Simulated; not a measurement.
# MnAu2: parallel and opposed starts

A self-consistent run ends on one state, which hangs on the start. Several orders of MnAu2 are therefore started and their energies compared.

Program: an electronic-structure code. Level of theory: PBEsol; plane-wave spin-polarised DFT, collinear, default PAW files, self-consistent single point. Results are calculated unless marked as measured.

Report form: the programs' logs are mostly left out.

In doubt: warnings of the run leave room for a lower electronic state (steps 3, 4, 5), so energies may not be the lowest and differences between runs may mislead; couplings from runs with rigid moments are approximate, which bears on exchange couplings and what follows from them.

**1. Set-up**

It takes space group I4/mmm (No. 139, tetragonal). The conventional cell has a = 3.388 Å, b = 3.388 Å, c = 8.755 Å, α = 90.00°, β = 90.00°, γ = 90.00°. Nearest to Mn lie 10 Au at 2.78 to 2.97 Å. Au has 5 Mn at 2.78 to 2.97 Å and 5 Au at 2.81 to 2.86 Å nearest. Farther neighbours are not listed.

Coordinates:

```cif
data_structure
_symmetry_space_group_name_H-M 'I4/mmm'
_symmetry_Int_Tables_number 139
_cell_length_a 3.3882
_cell_length_b 3.3882
_cell_length_c 8.7553
_cell_angle_alpha 90.000
_cell_angle_beta 90.000
_cell_angle_gamma 90.000
_cell_volume 100.51
loop_
_atom_site_label
_atom_site_type_symbol
_atom_site_symmetry_multiplicity
_atom_site_Wyckoff_symbol
_atom_site_fract_x
_atom_site_fract_y
_atom_site_fract_z
_atom_site_occupancy
Mn1 Mn 2 a 0.00000 0.00000 0.00000 1
Au1 Au 4 e 0.50000 0.50000 0.16033 1
```

**2. Run 1 (ferro +)**

The density is converged from the given moments; the state reached depends on that start.

All moments start parallel, the simplest order.

Contents of input.yaml:

```yaml
crystal:
  lattice:
    - [-1.6941179184, 1.6941179184, 4.3776572986]
    - [1.6941179184, -1.6941179184, 4.3776572986]
    - [1.6941179184, 1.6941179184, -4.3776572986]
  atoms:
    - { symbol: Mn, position: [0.0, 0.0, 0.0], spin: 3.5 }
    - { symbol: Au, position: [0.66032778, 0.66032778, 0.0] }
    - { symbol: Au, position: [0.33967222, 0.33967222, 0.0] }
magnetization:
  spin_polarized: true
kpoints:
  mp_grid: { grid: [16, 16, 16] }
hamiltonian:
  xc: pbesol
scf:
  occupations: { method: fermi_dirac, width: 0.15 }
checkpoint:
  write: ground.run
  compress: false
  write_wavefunctions: false
  write_every: 100000
```

Started as:

```console
dft run input.yaml --threads 4 --pin off --max-ram 8192MiB --backend cpu --events-out ev --progress --plain --runs-dir out
```

Elapsed: 32 s, on 4 threads of Arm Neoverse N1, shared host; peak memory 0.98 GiB; 2 min of CPU time.

Site moment by atom:

| atom | site moment (μB) |
| --- | --- |
| Mn1 | 3.87 |
| Au2 | 0.05 |
| Au3 | 0.05 |

The run ends ferromagnetic, with moments up to 3.87 μB.

**3. Run 2 (antiferro q=(0,0,1/2) +−)**

Wavevectors q are in fractions of the reciprocal vectors of the first cell as typed.

Opposed moments come next; the k mesh has the same density, so that energies compare.

The cell is doubled to 6 atoms to hold this order.

input.yaml, the sections that differ from step 2:

```yaml
crystal:
  lattice:
    - [-1.6941179184, 1.6941179184, 4.3776572986]
    - [1.6941179184, -1.6941179184, 4.3776572986]
    - [3.3882358368, 3.3882358368, -8.7553145972]
  atoms:
    - { symbol: Mn, position: [0.0, 0.0, 0.0], spin: 3.5 }
    - { symbol: Mn, position: [0.0, 0.0, 0.5], spin: -3.5 }
    - { symbol: Au, position: [0.66032778, 0.66032778, 0.0] }
    - { symbol: Au, position: [0.66032778, 0.66032778, 0.5] }
    - { symbol: Au, position: [0.33967222, 0.33967222, 0.0] }
    - { symbol: Au, position: [0.33967222, 0.33967222, 0.5] }
kpoints:
  mp_grid: { grid: [16, 16, 8] }
# magnetization, hamiltonian, scf, checkpoint: as in step 2
```

Run time: 100 s. Hardware: 4 threads; peak memory 2.5 GiB.

Site moment by atom:

| atom | site moment (μB) |
| --- | --- |
| Mn1 | 3.90 |
| Mn2 | -3.90 |
| Au3 | 0.00 |
| Au4 | 0.00 |
| Au5 | 0.00 |
| Au6 | 0.00 |

The run ends antiferromagnetic, with moments up to 3.90 μB, 47.4 meV an atom above the first run in free energy.

**4. Run 3 (antiferro q=(1/2,1/2,1/2) +−)**

A self-consistent run from these starting moments shows which magnetic state they lead to.

This order needs a doubled cell of 6 atoms.

This run holds the same structure in another cell (a 4.990 → 9.981 Å, b 4.990 → 8.755 Å, c 9.981 → 3.388 Å, α 140.3 → 90.0°, β 140.3 → 70.2°, γ 57.4 → 28.7°).

input.yaml, the sections that differ from step 3:

```yaml
crystal:
  lattice:
    - [-3.3882358368, 3.3882358368, 8.7553145972]
    - [0.0, 0.0, 8.7553145972]
    - [0.0, 3.3882358368, 0.0]
  atoms:
    - { symbol: Mn, position: [0.0, 0.0, 0.0], spin: 3.5 }
    - { symbol: Mn, position: [0.5, 0.0, 0.0], spin: -3.5 }
    - { symbol: Au, position: [0.0, 0.66032778, 0.0] }
    - { symbol: Au, position: [0.5, 0.66032778, 0.0] }
    - { symbol: Au, position: [0.0, 0.33967222, 0.0] }
    - { symbol: Au, position: [0.5, 0.33967222, 0.0] }
kpoints:
  mp_grid: { grid: [8, 16, 16] }
# magnetization, hamiltonian, scf, checkpoint: as in step 3
```

Run time: 56 s. Hardware: 4 threads; peak memory 1.7 GiB; 3.6 min of CPU time.

Site moment by atom:

| atom | site moment (μB) |
| --- | --- |
| Mn1 | 3.93 |
| Mn2 | -3.93 |
| Au3 | -0.06 |
| Au4 | 0.06 |
| Au5 | -0.06 |
| Au6 | 0.06 |

The run ends antiferromagnetic, with moments up to 3.93 μB, 24.8 meV an atom above the first run in free energy.

**5. Start 4: antiferro q=(0,1/2,0) +−**

This order needs a doubled cell of 6 atoms.

This run holds the same structure in another cell (a 9.981 → 4.990 Å, b 8.755 → 9.981 Å, c 3.388 → 4.990 Å, α 90.0 → 140.3°, β 70.2 → 140.3°, γ 28.7 → 57.4°).

input.yaml, the sections that differ from step 4:

```yaml
crystal:
  lattice:
    - [-1.6941179184, 1.6941179184, 4.3776572986]
    - [3.3882358368, -3.3882358368, 8.7553145972]
    - [1.6941179184, 1.6941179184, -4.3776572986]
  atoms:
    - { symbol: Mn, position: [0.0, 0.0, 0.0], spin: 3.5 }
    - { symbol: Mn, position: [0.0, 0.5, 0.0], spin: -3.5 }
    - { symbol: Au, position: [0.66032778, 0.33016389, 0.0] }
    - { symbol: Au, position: [0.66032778, 0.83016389, 0.0] }
    - { symbol: Au, position: [0.33967222, 0.16983611, 0.0] }
    - { symbol: Au, position: [0.33967222, 0.66983611, 0.0] }
kpoints:
  mp_grid: { grid: [16, 8, 16] }
# magnetization, hamiltonian, scf, checkpoint: as in step 4
```

It took 2.8 min on 4 threads; peak memory 3.8 GiB; 11 min of CPU time.

The run ends antiferromagnetic, with moments up to 3.90 μB, 38.4 meV an atom above the first run in free energy.

**6. Energies of the orders**

Lowest of the starts tried; no proof of the ground state. Ranking, by row:

| typed order | final state | order kept | energy over the lowest (meV an atom) | energy (meV a magnetic atom) | largest moment (μB) | net moment (μB a cell) | atoms |
| --- | --- | --- | --- | --- | --- | --- | --- |
| ferro + | ferromagnetic | yes | 0 | 0 | 3.873 | 4.033 | 3 |
| antiferro q=(1/2,1/2,1/2) +- | antiferromagnetic | yes | 24.78 | 74.35 | 3.929 | 0 | 6 |
| antiferro q=(0,1/2,0) +- | antiferromagnetic | yes | 38.44 | 115.3 | 3.897 | 0 | 6 |
| antiferro q=(0,0,1/2) +- | antiferromagnetic | yes | 47.41 | 142.2 | 3.903 | 0 | 6 |

**7. Against a Heisenberg model**

Couplings from a run on the lowest state (rigid moments), the nearest shells, then any above a tenth of the largest J:

| pair | distance (Å) | mean J (meV) | range within the shell (meV) |
| --- | --- | --- | --- |
| Mn–Mn | 3.39 | 9.60 | 0 |
| Mn–Mn | 4.79 | 2.66 | 0 |
| Mn–Mn | 4.99 | 4.84 | 0 |
| Mn–Mn | 6.78 | -0.464 | 0 |
| Mn–Mn | 6.92 | 0.546 | 0 |
| Mn–Mn | 7.58 | -0.0752 | 0 |
| Mn–Mn | 8.42 | -1.54 | 0 |
| Mn–Mn | 8.76 | -1.62 | 0 |

With E = −Σ J e·e over ordered pairs, summed pair by pair out to 11.07 Å, the orders cost (meV a magnetic atom):

| typed order | self-consistent | from the couplings |
| --- | --- | --- |
| ferro + | 0.0 | 0.0 |
| antiferro q=(1/2,1/2,1/2) +- | 74.3 | 69.9 |
| antiferro q=(0,1/2,0) +- | 115.3 | 92.2 |
| antiferro q=(0,0,1/2) +- | 142.2 | 112.7 |

**8. What came out**

```json
{
  "lowest state found": "ferromagnetic (typed ferro +)",
  "largest site moment in that state": "3.87 μB",
  "net moment a cell in that state": "4.03 μB",
  "next state": "antiferromagnetic, 74.3 meV a magnetic atom higher"
}
```

What this shows: Of the runs that finished, the ferromagnetic state from the start «ferro +» lies lowest, with moments up to 3.87 μB, 74 meV a magnetic atom below the next, an antiferromagnetic state. The moments on Mn change by no more than 2 % between the orders, so they keep their size. The couplings rank the orders as the self-consistent runs do; the largest miss is 29.5 meV, on an order at 142 meV. These are free energies at a smearing of 0.15 eV; extrapolated to zero width the step to the next state is 86.5 meV a magnetic atom.

**Limits.** Only free energies at a smearing of 0.15 eV are compared; with states at the Fermi level the differences shift at zero width. Only 4 distinct end states were reached, which is no proof of the ground state: further patterns and wavevectors are not in the ranking. The cell is a computed entry of a database, at its computed volume; whether it is the phase that this substance takes at low temperature was not checked, so the results belong to this structure alone.

[Logs and program files are shortened in this print: banners, set-up blocks, solver, clock and traceback lines can be left out without a mark of their own.]

[Logs are printed without paths, hosts, clocks, repeated set-up lines and the standing remarks that a program may print on its own settings, such as how far it seeks lower states.]

[Hosts, paths, dates, database ids (printed as entryN), source tags and the programs' standing remarks are cut or masked in the printed files.]

[Where a cell is said to come from a database of computed structures, the database is the Materials Project.]
